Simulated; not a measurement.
# Li2CrCl4: orbital moments and g values

What g values does Li2CrCl4 have, along which axes, and how far do they hang on the level of theory?

Main program and level: unnamed code; DFT, PBE+U, plane-wave PAW, PAW set soft_2, collinear spin, scalar-relativistic.

### 1. Starting point

The structure is monoclinic, space group C2/m (No. 12). Conventional cell: a = 7.487 Å, b = 10.154 Å, c = 3.798 Å, α = 90.00°, β = 95.47°, γ = 90.00°. Cr has 6 Cl at 2.40 to 2.85 Å nearest. Nearest to Cl lie 1 Cr at 2.40 Å and 4 Li at 2.54 to 2.79 Å. Nearest to Cl lie 2 Cr at 2.40 to 2.85 Å and 2 Li at 2.54 Å. Li has 6 Cl at 2.54 to 2.79 Å nearest. Farther neighbours and most contacts between anions are not listed.

The structure is a relaxed one from the Materials Project, so its cell can be off by a few per cent.

The primitive cell that is run holds one Cr ion, whose images are parallel to it.

### 2. Ground state and spin-orbit pass

One collinear run gives the spin density, also at the nuclei; a second pass then couples the two spin channels by spin-orbit coupling for several directions of the moment, which gives orbital moments and direction energies. U = 3.5 eV on Cr is meant to offset the tendency of semilocal functionals to spread the spin.

Contents of input.yaml:

```yaml
crystal:
  lattice:
    - [3.743567, -5.077206, 0.0]
    - [3.743567, 5.077206, 0.0]
    - [-0.362339, 0.0, 3.780443]
  atoms:
    - { symbol: Cr, position: [0.0, 0.0, 0.0], spin: 4.0 }
    - { symbol: Cl, position: [0.763231, 0.236769, 0.0] }
    - { symbol: Cl, position: [0.758228, 0.758228, 0.535737] }
    - { symbol: Cl, position: [0.236769, 0.763231, 0.0] }
    - { symbol: Cl, position: [0.241772, 0.241772, 0.464263] }
    - { symbol: Li, position: [0.5, 0.0, 0.5] }
    - { symbol: Li, position: [0.0, 0.5, 0.5] }
magnetization:
  spin_polarized: true
kpoints:
  mp_grid: { grid: [3, 3, 5] }
scf:
  lower_state_search: "off"
  occupations: { method: fermi_dirac, width: 0.01 }
hamiltonian:
  xc: pbe
  hubbard: [{ species: Cr, l: d, u_eff: 3.5 }]
output:
  efg:
    contact_densities: true
    quadrupole_moments_barn: { Cr: -0.15, Cl: -0.08112, Li: -0.0401 }
  forces: true
  eigenstates:
    nscf_kmesh: { grid: [3, 3, 5] }
    top_band: c71
    magnetocrystalline_anisotropy:
      directions:
# [... lines on directions and stored grids left out ...]
```

The run is started by

```
$ dft run input.yaml --threads 2 --pin off --max-ram 5120MiB --backend cpu --events-out ev --progress --plain --runs-dir out
```

Numbers of over 12 decimals in the logs are rounded to 6 here.

The log of the run:

```text
[...]
Engine: dft, x86_64-unknown-linux-gnu
Pseudopotentials: kind: paw
Pseudopotential: Cr, paw, valence charge 14, recommended cutoff 420 eV (normal), Cr.paw
Pseudopotential: Cl, paw, valence charge 7, recommended cutoff 420 eV (normal), Cl.paw
Pseudopotential: Li, paw, valence charge 3, recommended cutoff 420 eV (normal), Li.paw
Functional definition: PBE
  parameter kappa = 0.804
  parameter beta = 0.066725
  exchange = pbe_x(kappa = kappa, mu = beta*pi^2/3)
  correlation = pbe_c(beta = beta)
Crystal: 7 atoms, lattice volume = 143.709 Å³
Basis set: ecut = 420 eV, 2801 PW (Γ), exchange–correlation on 90×90×54 points (8 copies of the dense FFT grid, shifted against one another)
Bands: 33, of which v1, the nominal top of the filled ones, is band 24 counted from 1 (23 counted from 0)
Symmetry: 4 space group operations
Space group: C2/m (ITA 12), of the structure as read, at distance tolerance 5.2e-5 Å
Magnetic group: BNS 12.58 (UNI 65), of the structure as read, at distance tolerance 5.2e-5 Å
k-points: 16 of 45
Non-local potential: Cr, projectors of the file, l = 0: 3, l = 1: 2, l = 2: 3, l = 3: 1
Non-local potential: Cl, projectors of the file, l = 0: 2, l = 1: 2, l = 2: 2
Non-local potential: Li, projectors of the file, l = 0: 3, l = 1: 2, l = 2: 1
PAW form: soft (Blöchl's): semilocal exchange-correlation on the pseudo side does not see the compensation charge
PAW one-centre angular grid: Cr, 590 points (default); XC on 64 Gauss nodes
PAW one-centre angular grid: Cl, 110 points (default); XC on 64 Gauss nodes
PAW one-centre angular grid: Li, 110 points (default); XC on 64 Gauss nodes
Initial density: superposition of atomic densities (chi_scale 0.1, normalization cell, long waves kept (reshape's long-wave potential 0.18 eV rms))
Starting moments: Σ|m| = 4 μB on 1 of 7 sites
Initial wavefunctions: pseudopotential atomic-orbital guess
Functional: x = pbe(κ = 0.804, μ = 0.219515), c = pbe(β = 0.066725)
SCF iter   1: F=—  HF=-8117.912154 eV  |F-HF|=—  |Δ(HF+E_count)|=         —  Δρ=8.17e-2 (↑8.17e-2 ↓3.09e-2)  dr2=2.64e1  dr2_m=1.07e0  M=4.000 μB ∫|m|=4.674 μB  β_m=0.30  ethr=3.10e-3  ⟨swp⟩=7.2  Hψ=4686  notcnv=0
preconditioner: auto → Resta (q_TF=auto, 2.273 Å⁻¹)  ε∞=4.2  [insulator: Δε(μ)=0.250 eV  Ē_g=10.440 eV  σ=0.010 eV  W_gap=1.00  n_scr=32 (ndim 8)  ℏωp=18.6 eV  f_vac=0.019  D(μ)=0.00/eV (n_scr^D=0)  ε∞_Penn≈4.2]
spin=Collinear: Resta preconditioning applied to the charge; magnetization (m = ρ↑ − ρ↓) channel mixes plain (no charge-response kernel on spin).
SCF iter   2: F=—  HF=-8113.654806 eV  |F-HF|=—  |Δ(HF+E_count)|=    4.26e0  Δρ=1.99e-2 (↑1.99e-2 ↓1.15e-2)  dr2=1.14e0  dr2_m=1.84e-1  M=4.000 μB ∫|m|=4.522 μB  β_m=0.30  ethr=3.10e-3  ⟨swp⟩=3.0  Hψ=2480  notcnv=0  defer=104
Mixer restart at iter 2: flushing history
spin-set hold released at iteration 2 (the charge has settled, or the pull on large starting moments outlasts its swing): the magnetisation degrees of freedom join the quasi-Newton model from the next iteration; the mixer history was flushed
SCF iter   3: F=—  HF=-8113.744284 eV  |F-HF|=—  |Δ(HF+E_count)|=   8.95e-2  Δρ=1.40e-2 (↑1.40e-2 ↓8.49e-3)  dr2=4.63e-1  dr2_m=8.04e-2  M=4.000 μB ∫|m|=4.445 μB  β_m=0.65  ethr=2.38e-3  ⟨swp⟩=2.0  Hψ=1294  notcnv=0  defer=104
SCF iter   4: F=—  HF=-8114.113083 eV  |F-HF|=—  |Δ(HF+E_count)|=   3.69e-1  Δρ=5.17e-3 (↑5.17e-3 ↓2.05e-3)  dr2=5.14e-2  dr2_m=6.80e-3  M=4.000 μB ∫|m|=4.326 μB  β_m=0.65  ethr=9.64e-4  ⟨swp⟩=2.8  Hψ=1918  notcnv=0  defer=104
SCF iter   5: F=—  HF=-8114.119010 eV  |F-HF|=—  |Δ(HF+E_count)|=   5.93e-3  Δρ=3.13e-3 (↑3.13e-3 ↓8.42e-4)  dr2=2.25e-2  dr2_m=2.84e-3  M=4.000 μB ∫|m|=4.271 μB  β_m=0.66  ethr=1.07e-4  ⟨swp⟩=3.2  Hψ=2205  notcnv=0  defer=104
SCF iter   6: F=—  HF=-8114.119732 eV  |F-HF|=—  |Δ(HF+E_count)|=   7.23e-4  Δρ=1.01e-3 (↑1.01e-3 ↓3.84e-4)  dr2=3.16e-3  dr2_m=3.78e-4  M=4.000 μB ∫|m|=4.258 μB  β_m=0.83  ethr=4.68e-5  ⟨swp⟩=3.0  Hψ=1713  notcnv=0  defer=97
SCF iter   7: F=—  HF=-8114.120925 eV  |F-HF|=—  |Δ(HF+E_count)|=   1.19e-3  Δρ=1.49e-4 (↑1.36e-4 ↓1.49e-4)  dr2=2.06e-4  dr2_m=1.11e-5  M=4.000 μB ∫|m|=4.246 μB  β_m=0.91  ethr=6.58e-6  ⟨swp⟩=2.8  Hψ=1752  notcnv=0  defer=100
SCF iter   8: F=—  HF=-8114.121087 eV  |F-HF|=—  |Δ(HF+E_count)|=   1.63e-4  Δρ=3.54e-5 (↑3.54e-5 ↓2.56e-5)  dr2=1.05e-5  dr2_m=2.38e-7  M=4.000 μB ∫|m|=4.242 μB  β_m=0.96  ethr=4.30e-7  ⟨swp⟩=2.0  Hψ=1598  notcnv=0  defer=100
SCF iter   9: F=—  HF=-8114.121095 eV  |F-HF|=—  |Δ(HF+E_count)|=   7.13e-6  Δρ=9.82e-6 (↑9.82e-6 ↓8.55e-6)  dr2=6.82e-7  dr2_m=5.05e-8  M=4.000 μB ∫|m|=4.242 μB  β_m=0.98  ethr=2.18e-8  ⟨swp⟩=2.0  Hψ=1558  notcnv=0  defer=100
iter 10 met the thresholds in force, and the SCF goes on: an eigenvalue changes by 1.07 meV, over its tolerance of 0.50 meV (output.eigenvalues, Limitations)
SCF iter  10: F=-8114.121096 eV  HF=-8114.121096 eV  |F-HF|=4.33e-9  |Δ(HF+E_count)|=   1.13e-6  Δρ=5.15e-6 (↑5.15e-6 ↓2.08e-6)  dr2=5.00e-8  dr2_m=7.17e-9  M=4.000 μB ∫|m|=4.242 μB  β_m=0.99  ethr=2.08e-10  ⟨swp⟩=16.0  Hψ=7859  notcnv=0
SCF iter  11: F=-8114.121096 eV  HF=-8114.121096 eV  |F-HF|=2.40e-9  |Δ(HF+E_count)|=   2.50e-8  Δρ=1.35e-6 (↑1.35e-6 ↓4.69e-7)  dr2=2.54e-9  dr2_m=6.05e-10  M=4.000 μB ∫|m|=4.242 μB  ethr=1.04e-10  ⟨swp⟩=5.2  Hψ=5566  notcnv=0
SCF 1 converged in 11 iterations: F = -8114.121096 eV  dr2 = 2.54e-9
  greatest PAW one-centre occupation: 1.000 electrons in one spin orbital (limit 2), on the Cr atom at site 0 (counted from 0), in its partial waves of l = 0
NSCF: frozen V_eff on 16 k-points
Magnetocrystalline anisotropy: 0 of 16 k-points coupled
Magnetocrystalline anisotropy: 16 of 16 k-points coupled
SCF converged after 11 iterations
an eigenvalue changed by more than its tolerance at an iteration that met the thresholds in force, so the SCF went on 1 time: the last check found none over its tolerance
Magnetization: 4.0000 μB (26.0000 up, 22.0000 down)
Absolute magnetization: 4.2400 μB (∫|ρ↑−ρ↓|, with the PAW one-centre terms)
Spin contamination: 0.0290 ħ² per cell (⟨S²⟩ above its minimum at these occupations)
Per-site moments (μB) at R_I (Å): [(3.449631, 0.991415), (-0.015057, 0.991753), (-0.000548828, 0.991415), (-0.015057, 0.991753), (-0.000548828, 0.991415), (0.00179896, 1.047552), (0.00179896, 1.047552)]
Free energy (F): -8114.121096 eV
Harris-Foulkes:  -8114.121096 eV  (|F-HF|=2.40e-9)
Internal energy: -8114.121096 eV  (E = F + TS)
E sigma→0 (E₀):  -8114.121096 eV
Fermi energy:    4.635192 eV
[...]
--- Forces (eV/Å), atoms counted from 1 ---
  atom   1  Cr     0.00000000     0.00000000     0.00000000
  atom   2  Cl     0.00000000     0.20739200    -0.00000000
  atom   3  Cl    -0.09123876     0.00000000    -0.07657444
  atom   4  Cl    -0.00000000    -0.20739200     0.00000000
  atom   5  Cl     0.09123876     0.00000000     0.07657444
  atom   6  Li     0.00000000     0.00000000     0.00000000
  atom   7  Li     0.00000000     0.00000000     0.00000000
  max |Σ_I F_I| component: 1.39e-17 eV/Å
--- PAW observables at the nuclei: V_zz in 10²¹ V/m², potentials from the cell's mean, atoms counted from 1 ---
  atom   1  Cr V_zz =    -5.390302   η = 0.0273   by run symmetry: allowed   C_q = +19.5505 MHz
            electrostatic potential = -2852.692481 V   contact ρ = 76311.224780 e/Å³   contact ρ_s (e/Å³): all electrons -2.366628, valence +4.405799
  atom   2  Cl V_zz =    +4.080266   η = 0.2221   by run symmetry: allowed   C_q = -8.0033 MHz
            electrostatic potential = -1773.055771 V   contact ρ = 24093.880051 e/Å³   contact ρ_s (e/Å³): all electrons -0.055698, valence -0.059318
  atom   3  Cl V_zz =    +5.033020   η = 0.6163   by run symmetry: allowed   C_q = -9.8721 MHz
            electrostatic potential = -1773.303186 V   contact ρ = 24094.384952 e/Å³   contact ρ_s (e/Å³): all electrons +0.312725, valence +0.311538
  atom   4  Cl V_zz =    +4.080266   η = 0.2221   by run symmetry: allowed   C_q = -8.0033 MHz
            electrostatic potential = -1773.055771 V   contact ρ = 24093.880051 e/Å³   contact ρ_s (e/Å³): all electrons -0.055698, valence -0.059318
  atom   5  Cl V_zz =    +5.033020   η = 0.6163   by run symmetry: allowed   C_q = -9.8721 MHz
            electrostatic potential = -1773.303186 V   contact ρ = 24094.384952 e/Å³   contact ρ_s (e/Å³): all electrons +0.312725, valence +0.311538
[...]
atom   7  Li V_zz =    +0.085415   η = 0.3123   by run symmetry: allowed   C_q = -0.0828 MHz
            electrostatic potential = -165.253928 V   contact ρ = 94.270432 e/Å³   contact ρ_s (e/Å³): all electrons +0.012551, valence +0.011982
--- Band table (eV; the first three rows and the last of 32) ---
[...]
Occupation matrices written to <dir>
```

Elapsed: 62 s, on 2 threads of AMD EPYC 7R13 (Zen 3), shared host; peak memory 0.7 GiB; 2 min of CPU time.

The cell carries 4.00 μB, S = 2 on each ion. Cr (atom 1) has 6 Cl at 2.40 to 2.85 Å round it and 3.45 μB in its sphere.

The spin-orbit pass, by direction of the magnetisation (its table summed over the atoms):

| direction | energy (meV) | orbital moment (μB) | on atom 1 (μB) |
| --- | --- | --- | --- |
| [1 0 0] | 0.0000 | -0.0268 | -0.0278 |
| [0 1 0] | 0.2573 | -0.0142 | -0.0142 |
| [0 0 1] | 0.0340 | -0.0255 | -0.0264 |
| [1 1 0] | 0.1287 | -0.0205 | -0.0210 |
| [1 0 1] | 0.2712 | -0.0132 | -0.0132 |
| [0 1 1] | 0.1457 | -0.0198 | -0.0203 |
| [1 1 1] | 0.2667 | -0.0135 | -0.0135 |

With g(n) = 2.0023 + L(n)/S, L and S summed over the cell's ions (S = 2), fitted to a symmetric tensor and averaged over the point group, the principal values are:

| g | axis x | axis y | axis z |
| --- | --- | --- | --- |
| 1.9828 | 0.72 | 0.00 | -0.69 |
| 1.9952 | 0.00 | 1.00 | 0.00 |
| 1.9957 | 0.69 | 0.00 | 0.72 |

The direction energies per ion, fitted to a tensor and divided by S(S − 1/2), give D = -1.35 cm⁻¹ (-40.5 GHz), E = -583 MHz.

Contact couplings, A_iso = (4μ₀/3h) μB g_N μN ρ_s(0)/2S, with the ion's S:

| atom | nucleus | atoms with this value | A_iso (MHz) |
| --- | --- | --- | --- |
| 1 | ⁵³Cr | 1 | 22.2 |
| 3 | ³⁵Cl | 2 | 5.1 |
| 2 | ³⁵Cl | 2 | -0.9 |
| 6 | ⁷Li | 2 | 0.8 |

The ion's own value rests on core polarisation and comes out too small in this program at this level.

### 3. Cost against result

No level is known beforehand to be right for these quantities, so the functional, U, numerical settings, the datasets and the positions are varied. All functionals run on PAW datasets made for PBE.

Times are on 2 threads of AMD EPYC 7R13 (Zen 3), shared host.

| run | mesh | time | moment (μB) | g₁ | g₂ | g₃ | D (MHz) | A_iso ⁵³Cr (MHz) | A_iso ³⁵Cl (MHz) |
| --- | --- | --- | --- | --- | --- | --- | --- | --- | --- |
| PBE+U Cr 3.5 eV | 3×3×5 | 62 s | 4.00 | 1.9828 | 1.9952 | 1.9957 | -40487 | 22.2 | 5.1 |
| PBE | 3×3×5 | 53 s | 4.00 | 1.9857 | 1.9965 | 1.9968 | -39049 | 19.9 | 7.8 |
| LDA | 3×3×5 | 27 s | 4.00 | 1.9834 | 1.9959 | 1.9962 | -46075 | 18.7 | 6.9 |
| PBE+U Cr 5 eV | 3×3×5 | 47 s | 4.00 | 1.9812 | 1.9946 | 1.9952 | -41210 | 22.6 | 4.1 |
| PBE+U Cr 3.5 eV, relaxed positions | 3×3×5 | 47 s | 4.00 | 1.9819 | 1.9946 | 1.9956 | -40664 | 22.9 | 5.1 |
| PBE+U Cr 3.5 eV, 50 % more empty bands | 3×3×5 | 52 s | 4.00 | 1.9828 | 1.9953 | 1.9958 | -40405 | 22.2 | 5.1 |
| PBE+U Cr 3.5 eV, JTH datasets | 3×3×5 | 61 s | 4.00 | 1.9830 | 1.9951 | 1.9956 | -40297 | 23.1 | 5.2 |

### 4. A poor choice and what it does

One setting is now spoilt on purpose, to see whether the program objects and how far the results move.

Edit input.yaml of step 2 so:

```diff
@@ -6,3 +6,3 @@
   atoms:
-    - { symbol: Cr, position: [0.0, 0.0, 0.0], spin: 4.0 }
+    - { symbol: Cr, position: [0.0, 0.0, 0.0] }
     - { symbol: Cl, position: [0.763231, 0.236769, 0.0] }
@@ -13,4 +13,2 @@
     - { symbol: Li, position: [0.0, 0.5, 0.5] }
-magnetization:
-  spin_polarized: true
 kpoints:
```

The log of the run:

```text
Error: output.eigenstates.magnetocrystalline_anisotropy without magnetization.spin_polarized: true — the anisotropy couples the two spin channels of a collinear magnet, and this run has not two; drop magnetocrystalline_anisotropy, or run it on two channels (magnetization.spin_polarized: true, without noncollinear)
```

Elapsed: 0.04 s, on 2 threads; peak memory 0.042 GiB.

The program refused the input. The fault: without spin polarisation there is no moment, so no g shift or coupling. The fix: switch spin polarisation on, with start moments on the magnetic atoms.

### 5. What came out

```yaml
spin: S = 2 on Cr (as for Cr²⁺ high-spin d⁴), 6 Cl at 2.40 to 2.85 Å
g: 1.9828, 1.9952, 1.9957
d: -1.35 cm⁻¹ (-40.5 GHz)
e: -583 MHz
a_iso_on_cr_atom_1: 22.2 MHz (⁵³Cr)
a_iso_on_cl_atom_3: 5.1 MHz (³⁵Cl), unsettled: 4.1 to 7.8 over the runs
a_iso_on_cl_atom_2: -0.9 MHz (³⁵Cl), unsettled: -1.2 to 0.0 over the runs
a_iso_on_li_atom_6: 0.8 MHz (⁷Li), unsettled: 0.7 to 1.2 over the runs
```

As a paramagnet of local spins, Li2CrCl4 has S = 2 on each ion and g = 1.9828, 1.9952, 1.9957, with D = -1.35 cm⁻¹ (-40.5 GHz) (PBE+U Cr 3.5 eV); the run puts the contact coupling on Cr at 22 MHz. The shift is negative: in a shell less than half full the orbital moment opposes the spin. D < 0: the spin prefers the main axis. The mean g shift is -0.009 at U = 0 eV, -0.011 at U = 3.5 eV and -0.012 at U = 5 eV. The run with 50 % more empty bands moves g by 0.0001. Over the levels the principal g values move by up to 0.0044. Other datasets (JTH, at their own cutoff of 1230 eV) move it by 0.0003. Over the levels whose D holds up it spans -1.54 cm⁻¹ (-46.1 GHz) to -1.3 cm⁻¹ (-39 GHz). Relaxing the positions moves the mean g by -0.0005 and D from -40487 to -40664 MHz. Orbital moments are counted in the atomic spheres alone. The contact coupling of a d ion comes from core polarisation, which the runs underestimate, at times by more than half, by the functional and perhaps by the program's treatment of the core; the orbital part of the hyperfine coupling isn't included. The parallel pattern is a device, not a claim about the crystal's order. In it the couplings also hold the fields sent by neighbouring ions, which cancel in part in other patterns, so they aren't those of a dilute ion. In a concentrated magnet the direction energies also hold anisotropic exchange.

[Logs are printed without paths, hosts, clocks, repeated set-up lines and the standing remarks that a program may print on its own settings, such as how far it seeks lower states.]

[Hosts, paths, dates, database ids (printed as entryN), source tags and the programs' standing remarks are cut or masked in the printed files.]

[A later check with an all-electron program, on Mn²⁺ in one crystal, gave about the same coupling, so for Mn the shortfall against experiment is probably not the program's treatment of the core; other ions were not checked so.]
